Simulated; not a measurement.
# Sr_Al (0) in a 72-atom cell of AlN (P6_3mc)

Wanted: the geometry of Sr_Al at charge 0 in AlN (P6_3mc), and the states that it brings. We take a cell of 72 host atoms with 1 Al taken out and 1 Sr put in.

Calculated with an electronic-structure code; plane-wave PAW DFT, r2SCAN; relaxation and single points of a defect supercell.

**1. Starting point**

The cell holds 72 atoms: 35 Al, 36 N and 1 Sr. Its edges and angles: a = 9.320 Å, b = 9.320 Å, c = 9.956 Å, α = 90.0°, β = 90.0°, γ = 120.0°. It derives from AlN (space group P6_3mc). Nearest the centre at fractional (0.444, 0.556, 0.500): Sr34 at 0.00 Å, N11 at 1.89 Å, N43 at 1.89 Å, N35 at 1.89 Å, N40 at 1.90 Å, Al9 at 3.07 Å, Al13 at 3.07 Å, Al41 at 3.07 Å.

Coordinates:

```xyz
72
Lattice="9.3196 0.0000 0.0000 -4.6598 8.0710 0.0000 0.0000 0.0000 9.9565" Properties=species:S:1:pos:R:3 pbc="T T T"
Al    1.5533    0.8968    2.4852
Al    0.0000    1.7936    4.9743
N     1.5533    0.8968    4.3848
N     0.0000    1.7936    1.8957
Al    1.5533    0.8968    7.4634
Al    0.0000    1.7936    9.9525
N     1.5533    0.8968    9.3631
N     0.0000    1.7936    6.8739
Al    0.0000    3.5871    2.4852
Al   -1.5533    4.4839    4.9743
N     0.0000    3.5871    4.3848
N    -1.5533    4.4839    1.8957
Al    0.0000    3.5871    7.4634
Al   -1.5533    4.4839    9.9525
N     0.0000    3.5871    9.3631
N    -1.5533    4.4839    6.8739
Al   -1.5533    6.2774    2.4852
Al   -3.1065    7.1742    4.9743
N    -1.5533    6.2774    4.3848
N    -3.1065    7.1742    1.8957
Al   -1.5533    6.2774    7.4634
Al   -3.1065    7.1742    9.9525
N    -1.5533    6.2774    9.3631
N    -3.1065    7.1742    6.8739
Al    4.6598    0.8968    2.4852
Al    3.1065    1.7936    4.9743
N     4.6598    0.8968    4.3848
N     3.1065    1.7936    1.8957
Al    4.6598    0.8968    7.4634
Al    3.1065    1.7936    9.9525
N     4.6598    0.8968    9.3631
N     3.1065    1.7936    6.8739
Al    3.1065    3.5871    2.4852
Sr    1.5533    4.4839    4.9743
N     3.1065    3.5871    4.3848
N     1.5533    4.4839    1.8957
Al    3.1065    3.5871    7.4634
Al    1.5533    4.4839    9.9525
N     3.1065    3.5871    9.3631
N     1.5533    4.4839    6.8739
Al    1.5533    6.2774    2.4852
Al    0.0000    7.1742    4.9743
N     1.5533    6.2774    4.3848
N     0.0000    7.1742    1.8957
Al    1.5533    6.2774    7.4634
Al    0.0000    7.1742    9.9525
N     1.5533    6.2774    9.3631
N     0.0000    7.1742    6.8739
Al    7.7663    0.8968    2.4852
Al    6.2130    1.7936    4.9743
N     7.7663    0.8968    4.3848
N     6.2130    1.7936    1.8957
Al    7.7663    0.8968    7.4634
Al    6.2130    1.7936    9.9525
N     7.7663    0.8968    9.3631
N     6.2130    1.7936    6.8739
Al    6.2130    3.5871    2.4852
Al    4.6598    4.4839    4.9743
N     6.2130    3.5871    4.3848
N     4.6598    4.4839    1.8957
Al    6.2130    3.5871    7.4634
Al    4.6598    4.4839    9.9525
N     6.2130    3.5871    9.3631
N     4.6598    4.4839    6.8739
Al    4.6598    6.2774    2.4852
Al    3.1065    7.1742    4.9743
N     4.6598    6.2774    4.3848
N     3.1065    7.1742    1.8957
Al    4.6598    6.2774    7.4634
Al    3.1065    7.1742    9.9525
N     4.6598    6.2774    9.3631
N     3.1065    7.1742    6.8739
```

The host's dielectric constants go in as inputs: (4.49, 4.49, 4.72) for the electrons alone, (8.15, 8.15, 9.65) with the ions, computed on the host (DFPT, PBEsol, on the r2SCAN cell), and a cell off the functional's own equilibrium shifts the ionic part.

The cell's shortest repeat is 9.3 Å.

Spin is on, and the cell's moment is fixed at 1 μB.

**2. Geometry, r2SCAN**

Each atom starts 0.05 Å or so off its site in a random direction: a symmetric start keeps its symmetry, and would miss off-centre moves and Jahn–Teller distortions. Forces are taken at one point at (¼, ¼, ¼). The electron count is odd, so at least one spin is unpaired; this run locks the moment at 1 μB.

Contents of q0_M1.relax/input.yaml:

```yaml
crystal:
  lattice:
    - [9.31956554, 9.0e-08, 0.0]
    - [-4.65978284, 8.07098046, 0.0]
    - [0.0, 0.0, 9.95647772]
  atoms:
    - { symbol: Al, position: [0.22222222, 0.11111111, 0.24960167] }
    - { symbol: Al, position: [0.11111111, 0.22222222, 0.49960167] }
    - { symbol: "N", position: [0.22222222, 0.11111111, 0.44039833] }
    - { symbol: "N", position: [0.11111111, 0.22222222, 0.19039833] }
    - { symbol: Al, position: [0.22222222, 0.11111111, 0.74960167] }
    - { symbol: Al, position: [0.11111111, 0.22222222, 0.99960167] }
    - { symbol: "N", position: [0.22222222, 0.11111111, 0.94039833] }
    - { symbol: "N", position: [0.11111111, 0.22222222, 0.69039833] }
    - { symbol: Al, position: [0.22222222, 0.44444444, 0.24960167] }
    - { symbol: Al, position: [0.11111111, 0.55555556, 0.49960167] }
    - { symbol: "N", position: [0.22222222, 0.44444444, 0.44039833] }
    - { symbol: "N", position: [0.11111111, 0.55555556, 0.19039833] }
    - { symbol: Al, position: [0.22222222, 0.44444444, 0.74960167] }
    - { symbol: Al, position: [0.11111111, 0.55555556, 0.99960167] }
    - { symbol: "N", position: [0.22222222, 0.44444444, 0.94039833] }
    - { symbol: "N", position: [0.11111111, 0.55555556, 0.69039833] }
    - { symbol: Al, position: [0.22222222, 0.77777778, 0.24960167] }
    - { symbol: Al, position: [0.11111111, 0.88888889, 0.49960167] }
    - { symbol: "N", position: [0.22222222, 0.77777778, 0.44039833] }
    - { symbol: "N", position: [0.11111111, 0.88888889, 0.19039833] }
    - { symbol: Al, position: [0.22222222, 0.77777778, 0.74960167] }
    - { symbol: Al, position: [0.11111111, 0.88888889, 0.99960167] }
    - { symbol: "N", position: [0.22222222, 0.77777778, 0.94039833] }
    - { symbol: "N", position: [0.11111111, 0.88888889, 0.69039833] }
    - { symbol: Al, position: [0.55555556, 0.11111111, 0.24960167] }
    - { symbol: Al, position: [0.44444444, 0.22222222, 0.49960167] }
    - { symbol: "N", position: [0.55555556, 0.11111111, 0.44039833] }
    - { symbol: "N", position: [0.44444444, 0.22222222, 0.19039833] }
    - { symbol: Al, position: [0.55555556, 0.11111111, 0.74960167] }
    - { symbol: Al, position: [0.44444444, 0.22222222, 0.99960167] }
    - { symbol: "N", position: [0.55555556, 0.11111111, 0.94039833] }
    - { symbol: "N", position: [0.44444444, 0.22222222, 0.69039833] }
    - { symbol: Al, position: [0.55555556, 0.44444444, 0.24960167] }
    - { symbol: Sr, position: [0.44444444, 0.55555556, 0.49960167] }
    - { symbol: "N", position: [0.55555556, 0.44444444, 0.44039833] }
    - { symbol: "N", position: [0.44444444, 0.55555556, 0.19039833] }
    - { symbol: Al, position: [0.55555556, 0.44444444, 0.74960167] }
    - { symbol: Al, position: [0.44444444, 0.55555556, 0.99960167] }
    - { symbol: "N", position: [0.55555556, 0.44444444, 0.94039833] }
    - { symbol: "N", position: [0.44444444, 0.55555556, 0.69039833] }
    - { symbol: Al, position: [0.55555556, 0.77777778, 0.24960167] }
    - { symbol: Al, position: [0.44444444, 0.88888889, 0.49960167] }
    - { symbol: "N", position: [0.55555556, 0.77777778, 0.44039833] }
    - { symbol: "N", position: [0.44444444, 0.88888889, 0.19039833] }
    - { symbol: Al, position: [0.55555556, 0.77777778, 0.74960167] }
    - { symbol: Al, position: [0.44444444, 0.88888889, 0.99960167] }
    - { symbol: "N", position: [0.55555556, 0.77777778, 0.94039833] }
    - { symbol: "N", position: [0.44444444, 0.88888889, 0.69039833] }
    - { symbol: Al, position: [0.88888889, 0.11111111, 0.24960167] }
    - { symbol: Al, position: [0.77777778, 0.22222222, 0.49960167] }
    - { symbol: "N", position: [0.88888889, 0.11111111, 0.44039833] }
    - { symbol: "N", position: [0.77777778, 0.22222222, 0.19039833] }
    - { symbol: Al, position: [0.88888889, 0.11111111, 0.74960167] }
    - { symbol: Al, position: [0.77777778, 0.22222222, 0.99960167] }
    - { symbol: "N", position: [0.88888889, 0.11111111, 0.94039833] }
    - { symbol: "N", position: [0.77777778, 0.22222222, 0.69039833] }
    - { symbol: Al, position: [0.88888889, 0.44444444, 0.24960167] }
    - { symbol: Al, position: [0.77777778, 0.55555556, 0.49960167] }
    - { symbol: "N", position: [0.88888889, 0.44444444, 0.44039833] }
    - { symbol: "N", position: [0.77777778, 0.55555556, 0.19039833] }
    - { symbol: Al, position: [0.88888889, 0.44444444, 0.74960167] }
    - { symbol: Al, position: [0.77777778, 0.55555556, 0.99960167] }
    - { symbol: "N", position: [0.88888889, 0.44444444, 0.94039833] }
    - { symbol: "N", position: [0.77777778, 0.55555556, 0.69039833] }
    - { symbol: Al, position: [0.88888889, 0.77777778, 0.24960167] }
    - { symbol: Al, position: [0.77777778, 0.88888889, 0.49960167] }
    - { symbol: "N", position: [0.88888889, 0.77777778, 0.44039833] }
    - { symbol: "N", position: [0.77777778, 0.88888889, 0.19039833] }
    - { symbol: Al, position: [0.88888889, 0.77777778, 0.74960167] }
    - { symbol: Al, position: [0.77777778, 0.88888889, 0.99960167] }
    - { symbol: "N", position: [0.88888889, 0.77777778, 0.94039833] }
    - { symbol: "N", position: [0.77777778, 0.88888889, 0.69039833] }
  host:
    repeats: [3, 3, 2]
    atoms:
      - { symbol: Al, position: [0.66666667, 0.33333333, 0.49920333] }
      - { symbol: Al, position: [0.33333333, 0.66666667, 0.99920333] }
      - { symbol: "N", position: [0.66666667, 0.33333333, 0.88079667] }
      - { symbol: "N", position: [0.33333333, 0.66666667, 0.38079667] }
basis:
  ecutwfc: 500
  xc_grid: 2
hamiltonian:
  xc: r2scan
  pseudopotentials: { kind: paw, paw: { folder: soft_1 } }
kpoints:
  mp_grid: { grid: [1, 1, 1], shift: [0.25, 0.25, 0.25] }
magnetization:
  spin_polarized: true
  initial_magnetization: 1
  spin_locking: { lock_magnetization: hard }
scf:
  occupations: { method: fixed }
  max_iter: 100
output:
  forces: true
  charged_corrections:
    epsilon: [4.49, 4.49, 4.72]
    static_epsilon: [8.15, 8.15, 9.65]
    defect_position: [0.444444, 0.555556, 0.499602]
relax:
  f_tol: 0.02
  max_steps: 80
  random_displacement: { amplitude: 0.05, seed: 180 }
checkpoint:
  write: "../q0_M1.relax.run"
  compress: false
  write_wavefunctions: true
  write_every: 100000
```

On the command line:

```console
> dft run input.yaml --threads 4 --pin off --max-ram 7536MiB --backend cpu --events-out ev --progress --plain --runs-dir out
```

Numbers of over 12 decimals in the logs are rounded to 6 here.

The log of the run:

```text
[... repeated set-up lines and file paths are left out, and long positions are rounded to six places ...]
Warning: This run holds its total moment fixed (magnetization.spin_locking.lock_magnetization: hard) and mixes its density by anderson or broyden (scf.mixing.algorithm, typed or taken by auto). [...]
Engine: dft, aarch64-unknown-linux-gnu
Pseudopotentials: kind: paw
Pseudopotential: Al, paw, valence charge 3, recommended cutoff 500 eV (meta_gga), soft_1/Al.paw
Pseudopotential: N, paw, valence charge 5, recommended cutoff 500 eV (meta_gga), soft_1/N.paw
Pseudopotential: Sr, paw, valence charge 10, recommended cutoff 500 eV (meta_gga), soft_1/Sr.paw
Functional definition: r2SCAN
  parameter k0 = 0.174
  parameter k1 = 0.065
  parameter a1 = 4.9479
  exchange = r2scan_x(k0 = k0, k1 = k1, a1 = a1)
  correlation = r2scan_c
Crystal: 72 atoms, lattice volume = 748.907 Å³
Basis set: ecut = 500 eV, 18913 PW (Γ), exchange–correlation on 144×144×150 points (8 copies of the dense FFT grid, shifted against one another)
Bands: 220, of which v1, the nominal top of the filled ones, is band 148 counted from 1 (147 counted from 0)
Symmetry: 1 space group operations
k-points: 1
Non-local potential: Al, projectors of the file, l = 0: 2, l = 1: 2, l = 2: 1
Non-local potential: N, projectors of the file, l = 0: 2, l = 1: 2, l = 2: 1
Non-local potential: Sr, projectors of the file, l = 0: 3, l = 1: 2, l = 2: 2
PAW form: soft (Blöchl's): semilocal exchange-correlation on the pseudo side does not see the compensation charge
PAW frozen core: Al, regenerated for the run's functional (the file was generated under x = pbe(κ = 0.804, μ = 0.219515), c = pbe(β = 0.066725))
PAW frozen core: N, regenerated for the run's functional (the file was generated under x = pbe(κ = 0.804, μ = 0.219515), c = pbe(β = 0.066725))
PAW frozen core: Sr, regenerated for the run's functional (the file was generated under x = pbe(κ = 0.804, μ = 0.219515), c = pbe(β = 0.066725))
PAW one-centre angular grid: Al, 302 points (default); XC on 160 Gauss nodes
PAW one-centre angular grid: N, 302 points (default); XC on 160 Gauss nodes
PAW one-centre angular grid: Sr, 302 points (default); XC on 160 Gauss nodes
Initial density: superposition of atomic densities (chi_scale 0.1, normalization cell, long waves kept (reshape's long-wave potential 0.28 eV rms))
Starting moments: Σ|m| = 1 μB on 72 of 72 sites
Initial wavefunctions: pseudopotential atomic-orbital guess
Functional: x = r2scan, c = r2scan; τ floored in thin density (d = 2e-4 eV/Å³)
SCF iter   1: F=—  HF=-36470.943129 eV  |F-HF|=—  |Δ(HF+E_count)|=         —  Δρ=6.85e-2 (↑6.85e-2 ↓6.76e-2)  dr2=1.92e2  dr2_τ=5.08e0  dr2_m=6.08e-2  M=1.000 μB ∫|m|=1.005 μB  β_m=1.20  ethr=3.10e-3  ⟨swp⟩=7.0  Hψ=1764  notcnv=0  defer=138
preconditioner: auto → Resta (q_TF=auto, 2.336 Å⁻¹)  ε∞=3.3  [insulator: Δε(μ)=0.108 eV  Ē_g=15.328 eV  n_scr=162 (ndim 8)  ℏωp=23.2 eV  f_vac=0.000  ε∞_Penn≈3.3]
spin=Collinear: Resta preconditioning applied to the charge; magnetization (m = ρ↑ − ρ↓) channel mixes plain (no charge-response kernel on spin).
SCF iter   2: F=—  HF=-36432.697496 eV  |F-HF|=—  |Δ(HF+E_count)|=    3.82e1  Δρ=3.60e-2 (↑3.60e-2 ↓3.56e-2)  dr2=5.78e1  dr2_τ=3.73e-1  dr2_m=5.61e-3  M=1.000 μB ∫|m|=1.181 μB  β_m=1.20  ethr=3.10e-3  ⟨swp⟩=3.5  Hψ=777  notcnv=0  defer=139  κ⁻¹=1.0e0(r=1)
SCF iter   3: F=—  HF=-36426.059322 eV  |F-HF|=—  |Δ(HF+E_count)|=    6.64e0  Δρ=2.12e-2 (↑1.79e-2 ↓2.12e-2)  dr2=7.00e0  dr2_τ=1.14e-1  dr2_m=2.37e-1  M=1.000 μB ∫|m|=1.396 μB  β_m=1.20  ethr=3.10e-3  ⟨swp⟩=3.5  Hψ=776  notcnv=0  defer=140  κ⁻¹=9.2e-2(r=2)
SCF iter   4: F=—  HF=-36426.540612 eV  |F-HF|=—  |Δ(HF+E_count)|=   4.81e-1  Δρ=1.36e-2 (↑1.35e-2 ↓1.36e-2)  dr2=3.24e0  dr2_τ=4.02e-2  dr2_m=3.38e-3  M=1.000 μB ∫|m|=1.223 μB  β_m=1.20  ethr=2.37e-3  ⟨swp⟩=2.0  Hψ=715  notcnv=0  defer=140  κ⁻¹=1.3e-2(r=3)
SCF iter   5: F=—  HF=-36426.724854 eV  |F-HF|=—  |Δ(HF+E_count)|=   1.84e-1  Δρ=5.81e-3 (↑5.59e-3 ↓5.81e-3)  dr2=5.35e-1  dr2_τ=9.70e-3  dr2_m=9.16e-3  M=1.000 μB ∫|m|=1.223 μB  β_m=1.20  ethr=1.10e-3  ⟨swp⟩=2.5  Hψ=571  notcnv=0  defer=140  κ⁻¹=2.6e-3(r=4)
SCF iter   6: F=—  HF=-36426.786175 eV  |F-HF|=—  |Δ(HF+E_count)|=   6.13e-2  Δρ=2.66e-3 (↑2.24e-3 ↓2.66e-3)  dr2=1.19e-1  dr2_τ=1.72e-3  dr2_m=3.56e-3  M=1.000 μB ∫|m|=1.170 μB  β_m=1.20  ethr=1.81e-4  ⟨swp⟩=2.0  Hψ=753  notcnv=0  defer=141  κ⁻¹=9.9e-4(r=5)
SCF iter   7: F=—  HF=-36426.800105 eV  |F-HF|=—  |Δ(HF+E_count)|=   1.39e-2  Δρ=1.42e-3 (↑8.51e-4 ↓1.42e-3)  dr2=2.03e-2  dr2_τ=3.57e-4  dr2_m=1.80e-3  M=1.000 μB ∫|m|=1.152 μB  β_m=1.20  ethr=4.04e-5  ⟨swp⟩=2.5  Hψ=605  notcnv=0  defer=141  κ⁻¹=1.8e-4(r=6)
SCF iter   8: F=—  HF=-36426.804483 eV  |F-HF|=—  |Δ(HF+E_count)|=   4.38e-3  Δρ=1.68e-3 (↑7.42e-4 ↓1.68e-3)  dr2=2.70e-2  dr2_τ=3.11e-4  dr2_m=2.15e-3  M=1.000 μB ∫|m|=1.155 μB  β_m=1.20  ethr=6.89e-6  ⟨swp⟩=2.5  Hψ=605  notcnv=0  defer=141  κ⁻¹=5.4e-5(r=7)
SCF iter   9: F=—  HF=-36426.804387 eV  |F-HF|=—  |Δ(HF+E_count)|=   9.64e-5  Δρ=1.66e-3 (↑7.37e-4 ↓1.66e-3)  dr2=2.59e-2  dr2_τ=3.08e-4  dr2_m=2.09e-3  M=1.000 μB ∫|m|=1.155 μB  β_m=1.20  ethr=6.89e-6  ⟨swp⟩=1.0  Hψ=305  notcnv=0  defer=141  κ⁻¹=8.7e-8(r=8)
[...]
relax step   4: F+E_penalty+E_count = -36434.71000473 eV  Δ(F+E_penalty+E_count) = -9.714e-2 eV  max|allowed force component| = 8.829e-1 eV/Å  Δτ_max = 0.2000 Å  (10 SCF iters, dr2 threshold 6.72e-5 eV, accepted)
relax step   5: F+E_penalty+E_count = -36434.78389353 eV  Δ(F+E_penalty+E_count) = -7.389e-2 eV  max|allowed force component| = 1.758e-1 eV/Å  Δτ_max = 0.0930 Å  (9 SCF iters, dr2 threshold 4.87e-5 eV, accepted)
relax step   6: F+E_penalty+E_count = -36434.78745648 eV  Δ(F+E_penalty+E_count) = -3.563e-3 eV  max|allowed force component| = 5.212e-2 eV/Å  Δτ_max = 0.0187 Å  (9 SCF iters, dr2 threshold 1.93e-6 eV, accepted)
relax step   7: F+E_penalty+E_count = -36434.78831936 eV  Δ(F+E_penalty+E_count) = -8.629e-4 eV  max|allowed force component| = 2.899e-2 eV/Å  Δτ_max = 0.0058 Å  (10 SCF iters, accepted)
[...]
relax step   8: F+E_penalty+E_count = -36434.78888271 eV  Δ(F+E_penalty+E_count) = -5.634e-4 eV  max|allowed force component| = 1.517e-2 eV/Å  Δτ_max = 0.0096 Å  (10 SCF iters, accepted)
NSCF: frozen V_eff on 1 k-points
the band table was solved once a step of the walk had ended and its energy, with any forces and stress, was formed, with the checks that follow a solve (2462 applications of the Hamiltonian). They found nothing against the state; [...]
iter 1 solved again at ethr=3.48e-12 eV; its pass at ethr=3.10e-3 eV (dr2=1.03e-8 eV) is discarded
SCF iter   1: F=—  HF=-36434.788883 eV  |F-HF|=—  |Δ(HF+E_count)|=         —  Δρ=8.98e-7 (↑7.21e-7 ↓8.98e-7)  dr2=1.03e-8  dr2_τ=1.64e-10  dr2_m=4.02e-10  M=1.000 μB ∫|m|=1.154 μB  β_m=1.20  ethr=3.48e-12  ⟨swp⟩=2.0  Hψ=1222  notcnv=0
SCF iter   2: F=-36434.788883 eV  HF=-36434.788883 eV  |F-HF|=1.51e-9  |Δ(HF+E_count)|=   2.56e-9  Δρ=6.26e-7 (↑5.63e-7 ↓6.26e-7)  dr2=6.26e-9  dr2_τ=6.99e-11  dr2_m=4.30e-11  M=1.000 μB ∫|m|=1.154 μB  ethr=3.48e-12  ⟨swp⟩=2.5  Hψ=744  notcnv=0
SCF 9 converged in 2 iterations: F = -36434.788883 eV  dr2 = 6.26e-9
NSCF: frozen V_eff on 1 k-points
the band table was solved once a step of the walk had ended and its energy, with any forces and stress, was formed, with the checks that follow a solve (1605 applications of the Hamiltonian). They found nothing against the state; [...]
SCF converged after 2 iterations
Stability not checked: this state was not tested for a lower state beside it, because the mixer in use, unlike msr1, does not test its closes by its own steps (another_mixer; see scf.mixing.algorithm and scf.lower_state_search)
Magnetization: 1.0000 μB (148.0000 up, 147.0000 down)
Absolute magnetization: 1.1554 μB (∫|ρ↑−ρ↓|, with the PAW one-centre terms)
Spin contamination: 0.0061 ħ² per cell (⟨S²⟩ above its minimum at these occupations)
Per-site moments (μB) at R_I (Å): [(-2.732325067120738e-5, 0.772263), (-7.000427537893849e-5, 0.754313), (0.00275932, 0.775296), [... 69 left out ...]
Free energy (F): -36434.788883 eV
Harris-Foulkes:  -36434.788883 eV  (|F-HF|=1.51e-9)
Internal energy: -36434.788883 eV  (E = F + TS)
E sigma→0 (E₀):  -36434.788883 eV
Fermi energy:    7.732367 (↑ 7.580474, ↓ 7.732367) eV
--- Per-component energies (eV) ---
  E_band       = 388.892754
  E_kinetic    = 5915.354822
  E_local      = -8143.927531  (includes V_loc(G=0)·N_el)
  E_nonlocal   = 1800.674723
  E_hartree    = 2952.881086
  E_xc         = -3604.566193
  E_vxc        = -4393.827004  (∫ρ·V_xc dr)
  E_paw        = -24019.380713  (= ΣΔE_a)
  E_vpaw       = -929.409008  (= ΣTr[D̂ρ^β])
  E_aug_tail   = 0.000345  (compensation charges beyond the density's cutoff)
  E_vtau       = 234.264092  (kinetic-family band-sum trace: ∫τ·v_τ [+ j·A + Jᵃ·Aᵃ] dr)
  E_ewald      = -11332.511268
  E_core_change = -3.314153  (= ΣΔE_core)
  E_smearing   = -0.000000  (= −TS)
  E_closure    = 0.000000  (closes the sum)
  Σ components = -36434.788883   (vs F -36434.788883, Δ=0.00e0)
--- Forces (eV/Å), atoms counted from 1 ---
  atom   1  Al    -0.00183149    -0.00192100    -0.00076780
  atom   2  Al    -0.00376794     0.00177324    -0.00439302
  [... 6 atoms left out ...]
  atom   9  Al     0.00128040     0.00099247     0.00434281
  [... 1 atom left out ...]
  atom  11  N      0.00114117     0.00199578     0.00103390
  [... 1 atom left out ...]
  atom  13  Al    -0.00226986     0.00196217    -0.00065928
  [... 20 atoms left out ...]
  atom  34  Sr     0.00864716    -0.00910178     0.00105511
  atom  35  N     -0.01510842     0.01310759     0.00085324
  [... 1 atom left out ...]
  atom  37  Al    -0.00023422    -0.00271818     0.00171996
  [... 2 atoms left out ...]
  atom  40  N      0.00048297     0.00243114     0.00133001
  atom  41  Al    -0.00104181    -0.00285865     0.00248943
  [... 1 atom left out ...]
  atom  43  N      0.00344139    -0.00475960     0.00305505
  [... 1 atom left out ...]
  atom  45  Al     0.00027721    -0.00151298    -0.00327568
  [... 27 atoms left out ...]
  max |Σ_I F_I| component: 1.46e-2 eV/Å
--- Band table (eV) ---
  k-point 0 ↑: bands = ["-25.6681", "-9.1255", "-8.6532", "-8.4560", [... 212 left out ...] "18.1435", "18.1841", "18.3148", "18.4450"]
  k-point 0 ↓: bands = ["-25.6087", "-8.7169", "-8.6074", "-8.4255", [... 212 left out ...] "18.1554", "18.1909", "18.3335", "18.4712"]
--- Relaxed structure (8 steps of the walk, 8 accepted, 0 SCFs on fresh bases) ---
  F+E_penalty+E_count = -36434.78888271 eV   max|allowed force component| = 1.517e-2 eV/Å
  atoms:
    - { symbol: Al, position: [0.221768, 0.111982, 0.249178] }
    - { symbol: Al, position: [0.105124, 0.221554, 0.499609] }
    [... 6 atoms left out ...]
    - { symbol: Al, position: [0.215272, 0.442364, 0.244180] }
    [... 1 atom left out ...]
    - { symbol: N, position: [0.184468, 0.428360, 0.428048] }
    [... 1 atom left out ...]
    - { symbol: Al, position: [0.219710, 0.445140, 0.758969] }
    [... 20 atoms left out ...]
    - { symbol: Sr, position: [0.452950, 0.548146, 0.494791] }
    - { symbol: N, position: [0.584751, 0.415820, 0.422264] }
    [... 1 atom left out ...]
    - { symbol: Al, position: [0.556130, 0.444628, 0.761340] }
    [... 2 atoms left out ...]
    - { symbol: N, position: [0.444198, 0.556552, 0.728821] }
    - { symbol: Al, position: [0.558401, 0.785578, 0.244153] }
    [... 1 atom left out ...]
    - { symbol: N, position: [0.572503, 0.816540, 0.427970] }
    [... 1 atom left out ...]
    - { symbol: Al, position: [0.555570, 0.781055, 0.758978] }
    [... 27 atoms left out ...]
```

The job ended after 5.3 min (4 threads of Arm Neoverse V1, shared host; peak memory 2.7 GiB).

(Continued in part 2 of 2.)

[Logs are printed without paths, hosts, clocks, repeated set-up lines and the standing remarks that a program may print on its own settings, such as how far it seeks lower states.]

[Hosts, paths, dates, database ids (printed as entryN), source tags and the programs' standing remarks are cut or masked in the printed files.]

[A defect's name tells the site on which it was built; relaxed atoms can leave that site.]

[For some hosts the program warned that the k-mesh of the response run may be too coarse for force constants and the static dielectric constant; such warnings are not shown here.]
